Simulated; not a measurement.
# Cs2CeCl6 (P-3m1): V_Cs, q = 0, part 2 of 3

Wanted: the geometry of V_Cs at charge 0 in Cs2CeCl6 (P-3m1), and the states that it brings. We take a cell of 54 host atoms with 1 Cs taken out.

Plane-wave PAW DFT, PBEsol+U (5 eV) and PBE0; relaxation and single points of a defect supercell.

So far: The structure; Geometry, PBEsol+U (5 eV).

In doubt: a part-filled 4f shell, where there is one, can sit in one of many states, so energies may not be the lowest and differences between runs may mislead; derivatives with an open 4f shell can jump between states, which bears on forces and vibrations.

**2. Geometry, PBEsol+U (5 eV) (continued)**

Level of this step: plane-wave PAW DFT, PBEsol+U; relaxation of all atoms of a supercell; PAW set soft_1.

The steps of the relaxation:

```
step  energy less that of the first step (eV)  largest force component (eV/Å)
   1                                   0.0000                          0.9357
   2                                  -0.3027                          0.1793
   3                                  -0.3425                          0.0391
   4                                  -0.3447                          0.0069
```

The atoms that moved most (Å, from the sites as typed, ahead of the random displacement, the mean shift of all atoms taken out):

```csv
atom,dx,dy,dz,length
Cl12,0.076,0.078,0.022,0.111
Cl10,-0.104,0.026,0.021,0.109
Cl11,0.104,0.025,0.021,0.109
Cl16,0.032,-0.101,0.019,0.108
Cl13,-0.030,-0.100,0.021,0.106
Cl17,-0.071,0.074,0.021,0.105
Cs2,-0.002,0.082,0.048,0.095
Cs1,-0.069,-0.041,0.049,0.094
```

The largest force component ends at 0.0069 eV/Å, within the tolerance of 0.02 eV/Å. The energy fell by 0.34 eV, counted from the randomly displaced start.

Neighbours of the ideal centre at the end:

| atom | distance (Å) |
| --- | --- |
| Cl20 | 3.701 |
| Cl23 | 3.703 |
| Cl25 | 3.707 |
| Cl47 | 3.783 |
| Cl50 | 3.783 |
| Cl52 | 3.787 |
| Cl17 | 3.818 |
| Cl11 | 3.819 |
| Cl12 | 3.820 |
| Cl16 | 3.822 |
| Cl13 | 3.824 |
| Cl10 | 3.826 |

**3. Levels and charges at this geometry**

The relaxed structure is kept and the sampling changed to a 2×2×2 shifted mesh. This run also reports how far each state near the gap is spread, and the spin density at the nuclei.

The sampling is now a 2×2×2 shifted mesh.

File q0_M1.semi/input.yaml:

```yaml
crystal:
  checkpoint: "../q0_M1.relax.run"
  host: checkpoint
basis:
  ecutwfc: 420
  xc_grid: 2
hamiltonian:
  xc: pbesol
  hubbard:
    sites: [{ species: Ce, l: f, u_eff: 5.0 }]
    projectors: ortho-atomic
  pseudopotentials: { kind: paw, paw: { folder: soft_1 }, xc_functional: pbe }
kpoints:
  mp_grid: { grid: [2, 2, 2], shift: [0.5, 0.5, 0.5] }
magnetization:
  spin_polarized: true
  initial_magnetization: 1
  spin_locking: { lock_magnetization: hard }
scf:
  occupations: { method: fermi_dirac, width: 0.01 }
  max_iter: 100
output:
  forces: true
  charged_corrections:
    epsilon: [3.27, 3.27, 3.08]
    static_epsilon: [9.02, 9.02, 7.33]
    defect_position: [0.666667, 0.666667, 0.367967]
  eigenvalues: true
  eigenstates: { localisation: true }
  populations: true
  efg: {}
  write_density: true
  write_potential: true
  volumetric_format: npy
checkpoint:
  read: "../q0_M1.relax.run"
  write: "../q0_M1.semi.run"
  compress: false
  write_wavefunctions: false
  write_every: 100000
```

Run with:

```sh
dft run input.yaml --threads 4 --pin off --max-ram 17899MiB --backend cpu --events-out ev --progress --plain --runs-dir out
```

Numbers of over 12 decimals in the logs are rounded to 6 here.

Output:

```text
[...]
crystal.checkpoint: the structure is that of <dir>, a `relax` run, at its step 4: its result, under pbesol at a charge of 0 e; 53 atoms read, 0 with a starting moment; crystal.structure_sha256 for this input is
Cs, Ce: output.efg is read without spin–orbit coupling, which moves field gradients at and beside such atoms by some per cent and up to a factor of two; PAW files take it under magnetization.noncollinear and magnetization.spin_orbit
[...]
Crystal: 53 atoms, lattice volume = 1724.988 Å³
Basis set: ecut = 420 eV, 33845 PW (Γ), exchange–correlation on 180×180×162 points (8 copies of the dense FFT grid, shifted against one another)
Bands: 265, of which v1, the nominal top of the filled ones, is band 212 counted from 1 (211 counted from 0)
Symmetry: 1 space group operations
[...]
k-points: 4 of 8 (time reversal used)
[...]
Stability of the state it starts from, as read at its close in the collinear treatment: not read negative (Ritz values of 1 − χ₀K, real part plus size of imaginary part, from 1.0 to 1.2, by its mixing steps under no symmetry); [...]
Starting moments: Σ|m| = 1 μB on 53 of 53 sites; this step starts from the density that it was given
[...]
iter 1 solved again at ethr=1.23e-5 eV; its pass at ethr=3.10e-3 eV (dr2=5.21e-2 eV) is discarded
SCF iter   1: F=—  HF=-138636.324568 eV  |F-HF|=—  |Δ(HF+E_count)|=         —  Δρ=1.54e-3 (↑4.96e-5 ↓1.54e-3)  dr2=4.97e-2  dr2_m=9.52e-3  M=1.000 μB ∫|m|=1.160 μB  β_m=0.30  ethr=1.23e-5  ⟨swp⟩=3.0  Hψ=13451  notcnv=0
[...]
spin=Collinear: Kerker preconditioning applied to the charge; magnetization (m = ρ↑ − ρ↓) channel mixes plain (no charge-response kernel on spin).
SCF iter   2: F=—  HF=-138636.322366 eV  |F-HF|=—  |Δ(HF+E_count)|=   2.20e-3  Δρ=1.03e-3 (↑7.71e-5 ↓1.03e-3)  dr2=2.13e-2  dr2_m=4.44e-3  M=1.000 μB ∫|m|=1.158 μB  β_m=0.57  ethr=1.18e-5  ⟨swp⟩=2.0  Hψ=2456  notcnv=0
[...]
SCF iter  15: F=-138636.319921 eV  HF=-138636.319921 eV  |F-HF|=4.28e-9  |Δ(HF+E_count)|=   4.17e-8  Δρ=4.26e-7 (↑4.26e-7 ↓4.13e-7)  dr2=3.52e-8  dr2_m=1.73e-10  M=1.000 μB ∫|m|=1.154 μB  ethr=2.36e-11  ⟨swp⟩=9.1  Hψ=12947  notcnv=0
SCF 1 converged in 15 iterations: F = -138636.319921 eV  dr2 = 3.52e-8
[...]
WARN: The input density's exchange-correlation potential varies sharply where the density is thin. Do not read a vacuum level from v_tot or v_xc, or from such a field of the output density. [...]
SCF converged after 15 iterations
[...]
Magnetization: 1.0000 μB (212.0000 up, 211.0000 down)
Absolute magnetization: 1.1536 μB (∫|ρ↑−ρ↓|, with the PAW one-centre terms)
[...]
Per-site moments (μB) at R_I (Å): [(-0.000103335, 1.485217), (-9.730048727145507e-5, 1.485796), (-0.000103743, 1.485844), [... 50 left out ...]
Free energy (F): -138636.319921 eV
[...]
Internal energy: -138636.305642 eV  (E = F + TS)
E sigma→0 (E₀):  -138636.312781 eV
Entropy (-TS):   -0.014279 eV (-0.269 meV/atom)
Fermi energy:    2.050138 (↑ 3.062381, ↓ 2.050138) eV
[...]
--- Forces (eV/Å), atoms counted from 1 ---
  atom   1  Cs    -0.00139054    -0.00066740     0.00162695
  atom   2  Cs     0.00074215     0.00182152     0.00275026
  [... 8 atoms left out ...]
  atom  11  Cl     0.00284494    -0.02170140     0.00340831
  atom  12  Cl    -0.02149685     0.01374936     0.00257321
  [... 3 atoms left out ...]
  atom  16  Cl     0.02375719     0.00955949     0.00465695
  atom  17  Cl     0.02106324     0.01526711     0.00315397
  [... 2 atoms left out ...]
  atom  20  Cl    -0.00022329     0.00956042     0.00045455
  [... 2 atoms left out ...]
  atom  23  Cl     0.00884890    -0.00385837     0.00054932
  [... 1 atom left out ...]
  atom  25  Cl    -0.00880844    -0.00469503    -0.00146285
  [... 21 atoms left out ...]
  atom  47  Cl     0.00008941    -0.03980898     0.03890467
  [... 2 atoms left out ...]
  atom  50  Cl    -0.02924980     0.01754310     0.03515666
  [... 1 atom left out ...]
  atom  52  Cl     0.02895154     0.01665623     0.03393929
  [... 1 atom left out ...]
  max |Σ_I F_I| component: 3.39e-5 eV/Å
--- PAW observables at the nuclei: V_zz in 10²¹ V/m², potentials from the cell's mean, atoms counted from 1 ---
  [... 20 lines on atoms farther from the defect left out ...]
  atom  11  Cl V_zz =    +3.261821   η = 0.2209   by run symmetry: allowed
            electrostatic potential = -1774.339030 V   contact ρ = 24198.543745 e/Å³   contact ρ_s (e/Å³): all electrons +0.012842, valence +0.028926
  atom  12  Cl V_zz =    +3.288613   η = 0.2633   by run symmetry: allowed
[...]
atom  16  Cl V_zz =    +3.300631   η = 0.1744   by run symmetry: allowed
[...]
atom  17  Cl V_zz =    +3.272969   η = 0.2741   by run symmetry: allowed
[...]
atom  20  Cl V_zz =    +2.543580   η = 0.3070   by run symmetry: allowed
[...]
atom  23  Cl V_zz =    +2.553304   η = 0.3248   by run symmetry: allowed
[...]
atom  25  Cl V_zz =    +2.555892   η = 0.3200   by run symmetry: allowed
[...]
atom  47  Cl V_zz =    +2.974955   η = 0.2095   by run symmetry: allowed
[...]
atom  50  Cl V_zz =    +3.041681   η = 0.2824   by run symmetry: allowed
[...]
atom  52  Cl V_zz =    +3.042267   η = 0.2817   by run symmetry: allowed
[...]
--- Band table (eV; the first three rows and the last of 8) ---
[...]
[... further k-points left out ...]
Occupation matrices written to <dir>
--- Löwdin populations: 53 sites ---
  site symbol       q [e]    m [muB]
     0     Cs      8.2191    -0.0003
     1     Cs      8.2190    -0.0003
  [... 8 atoms left out ...]
    10     Cl      7.2914     0.0392
    11     Cl      7.2921     0.0376
  [... 3 atoms left out ...]
    15     Cl      7.2922     0.0375
    16     Cl      7.2915     0.0384
  [... 2 atoms left out ...]
    19     Cl      7.2801     0.0224
  [... 2 atoms left out ...]
    22     Cl      7.2807     0.0215
  [... 1 atom left out ...]
    24     Cl      7.2807     0.0217
  [... 21 atoms left out ...]
    46     Cl      7.2777     0.0476
  [... 2 atoms left out ...]
    49     Cl      7.2791     0.0447
  [... 1 atom left out ...]
    51     Cl      7.2793     0.0449
  [... 1 atom left out ...]
  spilling = 0.003043 (of n_electrons = 423.000000)
```

Elapsed: 5.6 min, on 4 threads of Arm Neoverse V2, shared host; peak memory 9 GiB; 21 min of CPU time.

Under PBEsol+U (5 eV) at a 2×2×2 shifted mesh the largest force component on this structure is 0.06 eV/Å.

States next to the filling edge at the first k-point, on the run's own zero (eigenstates.tsv). The participation number counts the atoms that a state is spread over, of 53; bands count from 0.

| spin | band | energy (eV) | occupation | participation | largest share on | share |
| --- | --- | --- | --- | --- | --- | --- |
| down | 206 | 1.973 | 1.00 | 29.1 | Cl26 | 0.05 |
| down | 207 | 1.992 | 1.00 | 24.3 | Cl23 | 0.08 |
| down | 208 | 1.996 | 1.00 | 26.8 | Cl20 | 0.07 |
| down | 209 | 2.007 | 0.99 | 28.3 | Cl51 | 0.07 |
| down | 210 | 2.038 | 0.78 | 22.4 | Cl50 | 0.08 |
| down | 211 | 2.043 | 0.66 | 25.0 | Cl47 | 0.09 |
| down | 212 | 4.085 | 0.00 | 3.8 | Ce34 | 0.31 |
| down | 213 | 4.093 | 0.00 | 3.8 | Ce33 | 0.32 |
| down | 214 | 4.100 | 0.00 | 5.6 | Ce33 | 0.33 |
| down | 215 | 4.111 | 0.00 | 4.6 | Ce7 | 0.28 |
| down | 216 | 4.114 | 0.00 | 6.1 | Ce34 | 0.23 |
| up | 206 | 1.945 | 1.00 | 30.5 | Cl49 | 0.05 |
| up | 207 | 1.962 | 1.00 | 28.8 | Cl23 | 0.06 |
| up | 208 | 1.965 | 1.00 | 30.0 | Cl36 | 0.06 |
| up | 209 | 1.975 | 1.00 | 33.5 | Cl51 | 0.05 |
| up | 210 | 1.996 | 1.00 | 28.7 | Cl50 | 0.06 |
| up | 211 | 2.001 | 1.00 | 30.8 | Cl47 | 0.06 |
| up | 212 | 4.108 | 0.00 | 4.3 | Ce34 | 0.30 |
| up | 213 | 4.114 | 0.00 | 4.2 | Ce33 | 0.32 |
| up | 214 | 4.118 | 0.00 | 6.9 | Ce33 | 0.23 |
| up | 215 | 4.125 | 0.00 | 5.1 | Ce7 | 0.26 |
| up | 216 | 4.128 | 0.00 | 4.4 | Ce6 | 0.33 |

Löwdin populations of the atoms near the centre, and their excess over far atoms of the same element, which can also hold differences between inequivalent host sites (the log counts sites from 0):

```
atom  distance from the centre (Å)  electrons  excess
Cl20                          3.70      7.280  -0.036
Cl23                          3.70      7.281  -0.036
Cl25                          3.71      7.281  -0.036
Cl47                          3.78      7.278  -0.039
Cl50                          3.78      7.279  -0.037
Cl52                          3.79      7.279  -0.037
Cl17                          3.82      7.292  -0.025
Cl11                          3.82      7.291  -0.025
```

The largest moments in the atoms' spheres: Cl47 0.04, Cl52 0.04, Cl50 0.04, Cl46 0.03, Cl45 0.03, Cl10 0.03 μB.

Contact couplings A = (2/3) μ0 ge μB gN μN ρs / (2S h), for each element's most abundant magnetic isotope:

```csv
atom,isotope,distance from the centre (Å),contact spin density (e/Å³),A (MHz)
Cs4,133Cs,7.43,-0.0196,-1.7
Cs5,133Cs,7.42,-0.0196,-1.7
Cs29,133Cs,5.30,-0.0176,-1.5
Cs27,133Cs,5.30,-0.0175,-1.5
Cs28,133Cs,5.30,-0.0173,-1.5
Cs32,133Cs,6.00,-0.0128,-1.1
Cl47,35Cl,3.78,0.0168,1.1
Cs3,133Cs,5.05,-0.0117,-1.0
Cs31,133Cs,9.55,-0.0117,-1.0
Cs30,133Cs,9.55,-0.0116,-1.0
```

Spin density in the ac plane at fractional y = 0.667, through the centre, with atoms of Cs and Ce and Cl within 0.45 Å of it.

Ten even steps from '0' (-1.14 × 1e-2 e/Å³) to '9' (2.17 × 1e-2 e/Å³), each cell a mean:
```
333334333332223333333333333333333333
333455433333333333333333333333333333
333455444333333333333333333333333333
333334554333333333333333333333333333
333333443333333333333333333333333333
333333333333333333333333333333333333
333333333333333344433333333333333333
333333333333333478633333333333333333
333333333333333577554333333333333333
333333333333333334896433333333333333
333333333332223334664333333333333333
333333333320012333333333333333333333
333344433321023333333333333333333333
333468633333333333333333333333333333
333456444333333333333333333333333333
333334775333333333333333333333333333
333334554333333333333333333333333333
333333333333333333333333333333333333
333333333333333333333333333333333333
333333333333333345433333333333333333
333333333333333345433333333333333333
333333333333333334554333333333333333
333333333333333334554333333333333333
333333333332123333333333333333333333
```
Columns run along a (12.9 Å), rows up along c (12.0 Å). Atoms in or near the plane, at fractional coordinates: Cs at (0.99, 0.14), Ce at (0.33, 0.00), Cl at (0.16, 0.38), Cl at (0.50, 0.12), Cs at (0.00, 0.63), Cs at (0.67, 0.87), Ce at (0.34, 0.50), Cl at (0.16, 0.88), Cl at (0.50, 0.63).

Valence density in the ac plane at fractional y = 0.667, through the centre, with atoms of Cs and Ce and Cl within 0.45 Å of it. It is the smooth field of the valence electrons, not physical close to the nuclei.

Values in e/Å³, 13 rows by 16 columns, each cell a mean:
```
0.0 0.2 0.8 0.6 1.1 1.8 0.8 0.1 0.0 0.2 0.6 0.5 0.1 0.0 0.0 0.0
0.0 0.6 1.4 1.2 0.2 0.2 0.1 0.0 0.1 0.6 0.5 0.9 0.2 0.0 0.0 0.0
0.0 0.2 0.7 0.4 0.1 0.0 0.0 0.0 0.0 0.3 0.8 0.6 0.1 0.0 0.0 0.0
0.5 0.1 0.0 0.0 0.0 0.0 0.1 0.3 0.3 0.1 0.1 0.0 0.0 0.0 0.1 0.4
0.7 0.5 0.0 0.0 0.1 0.1 0.3 1.3 1.3 0.4 0.0 0.0 0.0 0.0 0.3 0.8
0.8 0.3 0.0 0.1 0.5 1.2 0.7 1.0 1.0 0.2 0.0 0.0 0.0 0.0 0.2 0.8
0.1 0.1 0.2 0.2 1.3 2.1 1.3 0.1 0.1 0.0 0.0 0.0 0.0 0.0 0.0 0.1
0.0 0.4 1.3 1.1 0.5 0.9 0.3 0.0 0.0 0.0 0.0 0.0 0.0 0.0 0.0 0.0
0.0 0.4 1.2 1.0 0.1 0.0 0.0 0.0 0.0 0.0 0.0 0.0 0.0 0.0 0.0 0.0
0.1 0.1 0.1 0.1 0.0 0.0 0.0 0.0 0.0 0.0 0.0 0.0 0.0 0.0 0.0 0.1
0.8 0.3 0.0 0.0 0.0 0.0 0.1 0.7 0.8 0.2 0.0 0.0 0.0 0.0 0.3 0.8
0.8 0.4 0.0 0.0 0.2 0.3 0.4 1.4 1.4 0.4 0.0 0.0 0.0 0.0 0.3 0.8
0.3 0.1 0.1 0.1 1.2 2.0 1.0 0.5 0.5 0.1 0.0 0.0 0.0 0.0 0.1 0.3
```
Columns run along a (12.9 Å), rows up along c (12.0 Å). Atoms in or near the plane, at fractional coordinates: Cs at (0.99, 0.14), Ce at (0.33, 0.00), Cl at (0.16, 0.38), Cl at (0.50, 0.12), Cs at (0.00, 0.63), Cs at (0.67, 0.87), Ce at (0.34, 0.50), Cl at (0.16, 0.88), Cl at (0.50, 0.63).

Electrostatic potential energy in the ac plane at fractional y = 0.667, through the centre, with atoms of Cs and Ce and Cl within 0.45 Å of it. With pseudopotentials it is smooth inside the atoms' cores, unlike the true potential.

Ten even steps from '0' (-36 eV) to '9' (10 eV), each cell a mean:
```
999998887400002689999887778999999999
999852247742236899998753346899999999
999710005887778999998533334689999999
999830027999999999998533334789999999
999986689999999999998754346899999999
899999999999999999999987788999999999
678999999999999999899999999999999876
335799999999999963248999999999998643
334689999998899720005999999999997533
334789999876567730016999999999998533
457899998631014776579999999999998764
889999997400001589999999999999999988
999998887510002689999999999999999999
999862147742235789999999999999999999
999720005887778999999999999999999999
999840026999999999999999999999999999
999986679999999999999999999999999999
899999999999999999999999999999999998
568899999999999999999999999999999865
335899999999999974468999999999998533
334789999998899820005999999999997433
335799999876667720005999999999998533
567899998621014774468999999999998865
889999987300002688999999999999999988
```
Columns run along a (12.9 Å; values clipped at the 3rd and 97th percentile), rows up along c (12.0 Å). Atoms in or near the plane, at fractional coordinates: Cs at (0.99, 0.14), Ce at (0.33, 0.00), Cl at (0.16, 0.38), Cl at (0.50, 0.12), Cs at (0.00, 0.63), Cs at (0.67, 0.87), Ce at (0.34, 0.50), Cl at (0.16, 0.88), Cl at (0.50, 0.63).

(Continued in part 3 of 3.)

[Logs are printed without paths, hosts, clocks, repeated set-up lines and the standing remarks that a program may print on its own settings, such as how far it seeks lower states.]

[Hosts, paths, dates, database ids (printed as entryN), source tags and the programs' standing remarks are cut or masked in the printed files.]

[A defect's name tells the site on which it was built; relaxed atoms can leave that site.]

[For some hosts the program warned that the k-mesh of the response run may be too coarse for force constants and the static dielectric constant; such warnings are not shown here.]
